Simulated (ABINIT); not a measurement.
## Beyond one shot: BaO (Fm-3m)

How far does self-consistency move the gap of BaO (Fm-3m)?

Main program and level: ABINIT 10.8.3; PBE and many-body steps on it, plane waves.

The database entry behind the starting cell differs from later determinations by our own check (about 0.7 % short), so it need not match the best structure at ambient conditions.

## (1) Starting point

The structure is cubic, space group Fm-3m (No. 225). Conventional cell: a = 5.500 Å, b = 5.500 Å, c = 5.500 Å, α = 90.00°, β = 90.00°, γ = 90.00°. Nearest to Ba lie 6 O at 2.75 Å. O has 6 Ba at 2.75 Å nearest. Farther neighbours and most contacts between anions are not listed.

Structure file:

```cif
data_structure
_symmetry_space_group_name_H-M 'Fm-3m'
_symmetry_Int_Tables_number 225
_cell_length_a 5.5000
_cell_length_b 5.5000
_cell_length_c 5.5000
_cell_angle_alpha 90.000
_cell_angle_beta 90.000
_cell_angle_gamma 90.000
_cell_volume 166.38
loop_
_atom_site_label
_atom_site_type_symbol
_atom_site_symmetry_multiplicity
_atom_site_Wyckoff_symbol
_atom_site_fract_x
_atom_site_fract_y
_atom_site_fract_z
_atom_site_occupancy
Ba1 Ba 4 a 0.00000 0.00000 0.00000 1
O1 O 4 b 0.50000 0.00000 0.00000 1
```

The cell and positions come from the Crystallography Open Database and are kept as given unless a step says otherwise. Spin-orbit coupling is left out unless a step names it.

## (2) Empty states on the mesh, 4×4×4 mesh, 168 bands

This step: ABINIT 10.8.3; DFT, PBE, plane waves, norm-conserving pseudopotentials.

The sums over transitions need many empty states on a uniform mesh; this step solves for them.

run.abi

```
acell 3*1.0 Angstrom
rprim 
  -0.000000000000 2.750000000000 2.750000000000
  2.750000000000 -0.000000000000 2.750000000000
  2.750000000000 2.750000000000 -0.000000000000
ntypat 2
znucl 56 8
natom 2
typat 1 2
xred 
  0.000000000000 0.000000000000 0.000000000000
  0.500000000000 0.500000000000 0.500000000000
pp_dirpath "pseudos"
pseudos "Ba.upf, O.upf"
ecut 36
ngkpt 4 4 4
nshiftk 1
shiftk 0 0 0
kptopt 1
chksymbreak 0
irdden 1
istwfk *1
nband 168
prtvol 0
optdriver 6
gwr_task "HDIAGO"
paral_kgb 0
occopt 1
indata_prefix "in"
outdata_prefix "out"
tmpdata_prefix "tmp"
```

Command:

```sh
OMP_NUM_THREADS=1 mpirun -n 4 abinit run.abi > log
```

Output:

```text
.Version 10.8.3 of ABINIT. v10.8.2 released Aug 2026.

 Symmetries : space group Fm -3 m (#225); Bravais cF (face-center cubic)
[... echo of the input left out ...]
== DATASET  1 ==================================================================
-   mpi_nproc: 4, omp_nthreads: 1 (-1 if OMP is not activated)

--- !DatasetInfo
iteration_state: {dtset: 1, }
dimensions: {natom: 2, nkpt: 8, mband: 168, nsppol: 1, nspinor: 1, nspden: 1, mpw: 2914, }
cutoff_energies: {ecut:  36.0, pawecutdg:  -1.0, }
[...]
Direct band gap semiconductor
 Fundamental gap:     1.938 (eV)
   VBM:     5.775 (eV) at k: [ 5.0000E-01,  5.0000E-01,  0.0000E+00]
   CBM:     7.713 (eV) at k: [ 5.0000E-01,  5.0000E-01,  0.0000E+00]
 Direct gap:         1.938 (eV) at k: [ 5.0000E-01,  5.0000E-01,  0.0000E+00]

== END DATASET(S) ==============================================================
================================================================================

 -outvars: echo values of variables after computation  --------
           etotal      0.0000000000E+00
            nband         168
             nkpt           8
          spgroup         225
 [... the other variables as echoed above ...]

 Calculation completed.
```

Wall time 42 s (4 MPI ranks of Arm Neoverse V1, shared host); peak memory 2 GiB.

Numbers from this step:

| Property | Result |
| --- | --- |
| gap | 1.938 eV |
| k of the valence top | 0.5, 0.5, 0 |
| k of the conduction bottom | 0.5, 0.5, 0 |
| least direct gap | 1.938 eV |
| k points computed | 8 |
| lowest point of the top converged band, above the valence top | 122.1385 eV |

On this mesh the gap is 1.938 eV.

The density comes from a self-consistent run that is not shown.

## (3) Screening, 4×4×4 mesh, 160 bands, screening to 195.9 eV

The RPA dielectric matrix is built and inverted for each q.

This step: RPA screening on PBE, plane waves, norm-conserving pseudopotentials.

Edit run.abi of step 2 so:

```diff
@@ -20,10 +20,11 @@
 chksymbreak 0
-irdden 1
 istwfk *1
-nband 168
-prtvol 0
-optdriver 6
-gwr_task "HDIAGO"
-paral_kgb 0
 occopt 1
+irdwfk 1
+optdriver 3
+nband 160
+ecuteps 7.2
+inclvkb 2
+awtr 1
+symchi 1
 indata_prefix "in"
```

Output:

```text
.Version 10.8.3 of ABINIT. v10.8.2 released Aug 2026.

 Symmetries : space group Fm -3 m (#225); Bravais cF (face-center cubic)
[... echo of the input left out ...]
== DATASET  1 ==================================================================
-   mpi_nproc: 4, omp_nthreads: 1 (-1 if OMP is not activated)

--- !DatasetInfo
iteration_state: {dtset: 1, }
dimensions: {natom: 2, nkpt: 8, mband: 160, nsppol: 1, nspinor: 1, nspden: 1, mpw: 2914, }
cutoff_energies: {ecut:  36.0, pawecutdg:  -1.0, }
electrons: {nelect:   1.60000000E+01, charge:   0.00000000E+00, occopt:   1.00000000E+00, tsmear:   1.00000000E-02, }

 SCREENING: Calculation of the susceptibility and dielectric matrices

 Based on a program developped by R.W. Godby, V. Olevano, G. Onida, and L. Reining.
 Incorporated in ABINIT by V. Olevano, G.-M. Rignanese, and M. Torrent.
.Using double precision arithmetic ; gwpc =  8

[... cell and pseudopotentials left out ...]
--------------------------------------------------------------------------------

 ==== K-mesh for the wavefunctions ====
 Number of points in the irreducible wedge :     8
[... list of points left out ...]
 Together with 48 symmetry operations and time-reversal symmetry
 yields    64 points in the full Brillouin Zone.

 ==== Q-mesh for the screening function ====
 Number of points in the irreducible wedge :     8
[... list of points left out ...]
 Together with 48 symmetry operations and time-reversal symmetry
 yields    64 points in the full Brillouin Zone.

 setmesh: FFT mesh size selected  =    30x   30x   30
          total number of points  =        27000

 vcoul_init : cutoff-mode = AUXILIARY_FUNCTION
 q-points for optical limit:   1
     1)      0.000010    0.000020    0.000030

- screening: taking advantage of time-reversal symmetry
- Maximum band index for partially occupied states nbvw = 8
- Remaining bands to be divided among processors   nbcw = 152
- Number of bands treated by each node ~38

 Number of electrons calculated from density =   16.0000; Expected =   16.0000
 average of density, n =  0.057003
 r_s =    1.6119
 omega_plasma =   23.0305 [eV]

 calculating chi0 at frequencies [eV] :
  1    0.000000E+00    0.000000E+00
  2    0.000000E+00    2.303049E+01

--------------------------------------------------------------------------------
  q-point number  1        q = ( 0.000000, 0.000000, 0.000000) [r.l.u.]
--------------------------------------------------------------------------------
[... chi0 elements left out ...]
 For q-point:  0.000010 0.000020 0.000030
  dielectric constant =   4.1710
  dielectric constant without local fields =   4.6538

  Average fulfillment of the sum rule on Im[epsilon] for q-point    1 :     89.93  [%]
[... wings left out ...]
  q-point number  2        q = ( 0.250000, 0.000000, 0.000000) [r.l.u.]
--------------------------------------------------------------------------------
[... chi0 elements left out ...]
  Average fulfillment of the sum rule on Im[epsilon] for q-point    2 :     97.94  [%]

 [... 6 further q-points ...]
```

It took 36 s on 4 MPI ranks; peak memory 1 GiB.

Numbers from this step:

```yaml
eps_infinity_with_local_fields_on_this_mesh_along_the_program_s_q_direction: 4.171
the_same_without_local_fields: 4.654
plasma_frequency: 23.03 eV
plane_waves_in_the_screening_matrix: 259
```

Local fields lower ε∞ by 10 %. On a Γ-centred mesh this coarse the value itself is usually too large, while a short band sum pulls it down.

## (4) G0W0

The self-energy is evaluated for the states that the input lists, and the levels follow from it, in one-shot runs by the linearised quasiparticle equation.

This step: G0W0 on PBE, plane waves, norm-conserving pseudopotentials.

Edit run.abi of step 3 so:

```diff
@@ -23,8 +23,17 @@
 irdwfk 1
-optdriver 3
+optdriver 4
 nband 160
+gwcalctyp 0
+ecutsigx 36
+symsigma 1
+nkptgw 2
+kptgw 
+  0.5000000000 0.5000000000 0.0000000000
+  0.0000000000 0.0000000000 0.0000000000
+bdgw 
+  6 10
+  6 12
 ecuteps 7.2
-inclvkb 2
-awtr 1
-symchi 1
+irdscr 1
+ppmodel 1
 indata_prefix "in"
```

Output:

```text
.Version 10.8.3 of ABINIT. v10.8.2 released Aug 2026.

 Symmetries : space group Fm -3 m (#225); Bravais cF (face-center cubic)
[... echo of the input left out ...]
== DATASET  1 ==================================================================
-   mpi_nproc: 4, omp_nthreads: 1 (-1 if OMP is not activated)

--- !DatasetInfo
iteration_state: {dtset: 1, }
dimensions: {natom: 2, nkpt: 8, mband: 160, nsppol: 1, nspinor: 1, nspden: 1, mpw: 2914, }
cutoff_energies: {ecut:  36.0, pawecutdg:  -1.0, }
electrons: {nelect:   1.60000000E+01, charge:   0.00000000E+00, occopt:   1.00000000E+00, tsmear:   1.00000000E-02, }

 SIGMA: Calculation of the GW corrections

 Based on a program developped by R.W. Godby, V. Olevano, G. Onida, and L. Reining.
 Incorporated in ABINIT by V. Olevano, G.-M. Rignanese, and M. Torrent.
.Using double precision arithmetic ; gwpc =  8

[... cell and pseudopotentials left out ...]
--------------------------------------------------------------------------------

 ==== K-mesh for the wavefunctions ====
 Number of points in the irreducible wedge :     8
[... list of points left out ...]
 Together with 48 symmetry operations and time-reversal symmetry
 yields    64 points in the full Brillouin Zone.

 ==== Q-mesh for screening function ====
 Number of points in the irreducible wedge :     8
[... list of points left out ...]
 Together with 48 symmetry operations and time-reversal symmetry
 yields    64 points in the full Brillouin Zone.

 vcoul_init : cutoff-mode = AUXILIARY_FUNCTION
 q-points for optical limit:   1
     1)      0.000010    0.000020    0.000030
 setmesh: FFT mesh size selected  =    40x   40x   40
          total number of points  =        64000

 Number of electrons calculated from density =   16.0000; Expected =   16.0000
 average of density, n =  0.057003
 r_s =    1.6119
 omega_plasma =   23.0305 [eV]

 === KS Band Gaps ===
  >>>> For spin  1
   Minimum direct gap =   1.9384 [eV], located at k-point      :   0.5000  0.5000  0.0000
   Fundamental gap    =   1.9384 [eV], Top of valence bands at :   0.5000  0.5000  0.0000
                                       Bottom of conduction at :   0.5000  0.5000  0.0000
 SIGMA fundamental parameters:
 PLASMON POLE MODEL  1
 number of plane-waves for SigmaX                 2891
 number of plane-waves for SigmaC and W            259
 number of plane-waves for wavefunctions          2891
 number of bands                                   160
 number of independent spin polarizations            1
 number of spinorial components                      1
 number of k-points in IBZ                           8
 number of q-points in IBZ                           8
 number of symmetry operations                      48
 number of k-points in BZ                           64
 number of q-points in BZ                           64
 number of frequencies for dSigma/dE                 9
 frequency step for dSigma/dE [eV]                0.25
 number of omega for Sigma on real axis              0
 max omega for Sigma on real axis  [eV]           0.00
 zcut for avoiding poles [eV]                     0.10

 EPSILON^-1 parameters (SCR file):
 dimension of the eps^-1 matrix on file            259
 dimension of the eps^-1 matrix used               259
 number of plane-waves for wavefunctions          2891
 number of bands                                   160
 number of q-points in IBZ                           8
 number of frequencies                               2
 number of real frequencies                          1
 number of imag frequencies                          1

 matrix elements of self-energy operator (all in [eV])

 Perturbative Calculation

--- !SelfEnergy_ee
iteration_state: {dtset: 1, }
kpoint     : [   0.500,    0.500,    0.000, ]
spin       : 1
KS_gap     :    1.938
QP_gap     :    2.929
Delta_QP_KS:    0.991
data: !SigmaeeData |
     Band     E0 <VxcDFT>   SigX SigC(E0)      Z dSigC/dE  Sig(E)    E-E0       E
        6   5.561 -18.626 -23.551   4.108   0.764  -0.308 -19.250  -0.624   4.937
        7   5.561 -18.626 -23.551   4.108   0.764  -0.308 -19.250  -0.624   4.937
        8   5.775 -18.635 -23.382   3.924   0.769  -0.300 -19.267  -0.632   5.142
        9   7.713  -8.670  -4.499  -3.748   0.846  -0.182  -8.312   0.359   8.072
       10  11.860 -11.622  -6.690  -4.048   0.834  -0.199 -10.885   0.736  12.596

--- !SelfEnergy_ee
iteration_state: {dtset: 1, }
kpoint     : [   0.000,    0.000,    0.000, ]
spin       : 1
KS_gap     :    4.097
QP_gap     :    5.087
Delta_QP_KS:    0.991
data: !SigmaeeData |
     Band     E0 <VxcDFT>   SigX SigC(E0)      Z dSigC/dE  Sig(E)    E-E0       E
        6   5.336 -18.454 -23.546   4.247   0.761  -0.313 -19.097  -0.643   4.693
[...]
10  10.476  -9.825  -4.967  -4.104   0.841  -0.190  -9.191   0.634  11.110
       11  10.476  -9.825  -4.967  -4.104   0.841  -0.190  -9.191   0.634  11.110
       12  10.476  -9.825  -4.967  -4.104   0.841  -0.190  -9.191   0.634  11.110

== END DATASET(S) ==============================================================
================================================================================

 -outvars: echo values of variables after computation  --------
           etotal      0.0000000000E+00
            nband         160
             nkpt           8
          spgroup         225
 [... the other variables as echoed above ...]

 Calculation completed.
```

It took 19 s on 4 MPI ranks; peak memory 1.1 GiB; 77 s of CPU time.

Numbers from this step:

```
G0W0 gap on the points computed              : 2.930 eV
starting gap on the mesh                     : 1.938 eV
k of the valence top                         : 0.5, 0.5, 0
k of the conduction bottom                   : 0.5, 0.5, 0
Z at the valence top                         : 0.769
Z at the conduction bottom                   : 0.846
least direct G0W0 gap on the computed points : 2.930 eV
```

The gap on the mesh goes from 1.94 eV to 2.93 eV, a correction of +0.99 eV.

## (5) evGW0, cycle 1

This step: evGW0 on PBE, plane waves, norm-conserving pseudopotentials.

Edit run.abi of step 4 so:

```diff
@@ -25,12 +25,24 @@
 nband 160
-gwcalctyp 0
+gwcalctyp 10
 ecutsigx 36
 symsigma 1
-nkptgw 2
+nkptgw 8
 kptgw 
+  0.0000000000 0.0000000000 0.0000000000
+  0.2500000000 0.0000000000 0.0000000000
+  0.5000000000 0.0000000000 0.0000000000
+  0.2500000000 0.2500000000 0.0000000000
+  0.5000000000 0.2500000000 0.0000000000
+  -0.2500000000 0.2500000000 0.0000000000
   0.5000000000 0.5000000000 0.0000000000
-  0.0000000000 0.0000000000 0.0000000000
+  -0.2500000000 0.5000000000 0.2500000000
 bdgw 
-  6 10
-  6 12
+  1 14
+  1 14
+  1 14
+  1 14
+  1 14
+  1 14
+  1 14
+  1 14
 ecuteps 7.2
```

Output:

```text
.Version 10.8.3 of ABINIT. v10.8.2 released Aug 2026.

 Symmetries : space group Fm -3 m (#225); Bravais cF (face-center cubic)
[... echo of the input left out ...]
== DATASET  1 ==================================================================
-   mpi_nproc: 4, omp_nthreads: 1 (-1 if OMP is not activated)

--- !DatasetInfo
iteration_state: {dtset: 1, }
dimensions: {natom: 2, nkpt: 8, mband: 160, nsppol: 1, nspinor: 1, nspden: 1, mpw: 2914, }
cutoff_energies: {ecut:  36.0, pawecutdg:  -1.0, }
electrons: {nelect:   1.60000000E+01, charge:   0.00000000E+00, occopt:   1.00000000E+00, tsmear:   1.00000000E-02, }

 SIGMA: Calculation of the GW corrections

 Based on a program developped by R.W. Godby, V. Olevano, G. Onida, and L. Reining.
 Incorporated in ABINIT by V. Olevano, G.-M. Rignanese, and M. Torrent.
.Using double precision arithmetic ; gwpc =  8

[... cell and pseudopotentials left out ...]
--------------------------------------------------------------------------------

 ==== K-mesh for the wavefunctions ====
 Number of points in the irreducible wedge :     8
[... list of points left out ...]
 Together with 48 symmetry operations and time-reversal symmetry
 yields    64 points in the full Brillouin Zone.

 ==== Q-mesh for screening function ====
 Number of points in the irreducible wedge :     8
[... list of points left out ...]
 Together with 48 symmetry operations and time-reversal symmetry
 yields    64 points in the full Brillouin Zone.

 vcoul_init : cutoff-mode = AUXILIARY_FUNCTION
 q-points for optical limit:   1
     1)      0.000010    0.000020    0.000030
 setmesh: FFT mesh size selected  =    40x   40x   40
          total number of points  =        64000

 Number of electrons calculated from density =   16.0000; Expected =   16.0000
[...]
QP_gap     :    2.929
Delta_QP_KS:    0.991
data: !SigmaeeData |
     Band     E_DFT   <VxcDFT>   E(N-1)  <Hhartree>   SigX  SigC[E(N-1)]    Z     dSigC/dE  Sig[E(N)]  DeltaE  E(N)_pert E(N)_diago
[...]
--- !SelfEnergy_ee
iteration_state: {dtset: 1, }
kpoint     : [  -0.250,    0.500,    0.250, ]
spin       : 1
KS_gap     :    4.821
QP_gap     :    6.088
Delta_QP_KS:    1.267
data: !SigmaeeData |
     Band     E_DFT   <VxcDFT>   E(N-1)  <Hhartree>   SigX  SigC[E(N-1)]    Z     dSigC/dE  Sig[E(N)]  DeltaE  E(N)_pert E(N)_diago
[...]
13    15.680   -11.979    15.680    27.658    -7.034    -4.712     0.814    -0.229   -11.789     0.189    15.869    18.266
       14    17.695   -10.149    17.695    27.843    -4.327    -4.912     0.822    -0.217    -9.401     0.748    18.442    18.604

 New Fermi energy :        2.405145E-01 Ha ,    6.544733E+00 eV
 New Exchange energy :    -6.643003E+00 Ha ,   -1.807653E+02 eV

 === QP Band Gaps ===
  >>>> For spin  1
   Minimum direct gap =   3.1843 [eV], located at k-point      :   0.5000  0.5000  0.0000
   Fundamental gap    =   3.1843 [eV], Top of valence bands at :   0.5000  0.5000  0.0000
                                       Bottom of conduction at :   0.5000  0.5000  0.0000

 writing QP data on file : out_QPS

 Convergence of QP corrections
 >>>>> For spin  1 <<<<<
.  kptgw no:  1; Maximum DeltaE = (  -1.609  -0.001) for band index:  4
.  kptgw no:  2; Maximum DeltaE = (  -1.646   0.002) for band index:  4
.  kptgw no:  3; Maximum DeltaE = (  -1.658   0.000) for band index:  4
[...]
.  kptgw no:  7; Maximum DeltaE = (  -1.671   0.008) for band index:  3
.  kptgw no:  8; Maximum DeltaE = (   2.105   0.001) for band index: 12

== END DATASET(S) ==============================================================
================================================================================

 -outvars: echo values of variables after computation  --------
           etotal      0.0000000000E+00
            nband         160
             nkpt           8
          spgroup         225
 [... the other variables as echoed above ...]

 Calculation completed.
```

Run time: 5 min. Hardware: 4 MPI ranks; peak memory 1.2 GiB; 20 min of CPU time.

Numbers from this step:

* quasiparticle gap on the mesh: 3.184 eV
* gap of the density functional on the mesh: 1.938 eV
* k of the valence top: 0.5, 0.5, 0
* k of the conduction bottom: 0.5, 0.5, 0
* Z at the valence top: 0.769
* Z at the conduction bottom: 0.846
* least direct quasiparticle gap on the computed points: 3.184 eV

Against G0W0 in ABINIT (4×4×4 mesh, 160 bands, screening to 195.9 eV, Godby-Needs plasmon pole), the gap moves by +0.254 eV. This first cycle still uses the starting levels; it takes the full correction, at all points of the mesh, and its linearised value is 2.930 eV.

## (6) evGW0, cycle 2

The corrected levels of the last cycle go back in.

Edit run.abi of step 5 so:

```diff
@@ -50,2 +50,3 @@
 ppmodel 1
+irdqps 1
 indata_prefix "in"
```

Output:

```text
.Version 10.8.3 of ABINIT. v10.8.2 released Aug 2026.

 Symmetries : space group Fm -3 m (#225); Bravais cF (face-center cubic)
[... echo of the input left out ...]
== DATASET  1 ==================================================================
-   mpi_nproc: 4, omp_nthreads: 1 (-1 if OMP is not activated)

--- !DatasetInfo
iteration_state: {dtset: 1, }
dimensions: {natom: 2, nkpt: 8, mband: 160, nsppol: 1, nspinor: 1, nspden: 1, mpw: 2914, }
cutoff_energies: {ecut:  36.0, pawecutdg:  -1.0, }
[...]
.  kptgw no:  3; Maximum DeltaE = (  -1.257   0.257) for band index:  1
[...]
.  kptgw no:  7; Maximum DeltaE = (  -1.314   0.725) for band index:  1
.  kptgw no:  8; Maximum DeltaE = (  -1.179  -0.002) for band index: 13

== END DATASET(S) ==============================================================
================================================================================

 -outvars: echo values of variables after computation  --------
           etotal      0.0000000000E+00
            nband         160
             nkpt           8
          spgroup         225
 [... the other variables as echoed above ...]

 Calculation completed.
```

Wall time 5 min (4 MPI ranks); peak memory 1.2 GiB.

This step gave:

* quasiparticle gap on the mesh: 3.140 eV
* gap of the density functional on the mesh: 1.938 eV
* k of the valence top: 0.5, 0.5, 0
* k of the conduction bottom: 0.5, 0.5, 0
* least direct quasiparticle gap on the computed points: 3.140 eV

Against the cycle before, the gap moves by −0.044 eV.

(Continued in part 2 of 3.)

[Paths, hosts, dates, memory and timing lines, banners, echoed tables and standing remarks are left out of the program output.]

[Logs are printed without paths, hosts, clocks, repeated set-up lines and the standing remarks that a program may print on its own settings, such as how far it seeks lower states.]

[Runs of the session that timed out or met a known fault of the program may be left out.]

[Hosts, paths, dates, database ids (printed as entryN), source tags and the programs' standing remarks are cut or masked in the printed files.]

[G0W0 gaps are taken among the corrected bands and points alone; a level outside them can change the order at an edge.]

[Where the unnamed code stands beside ABINIT at settings called matched, ABINIT's density can come from a denser mesh and the files from another edition; pairs whose starting gaps differed by over 0.03 eV were left out, so agreement reads better than it is.]
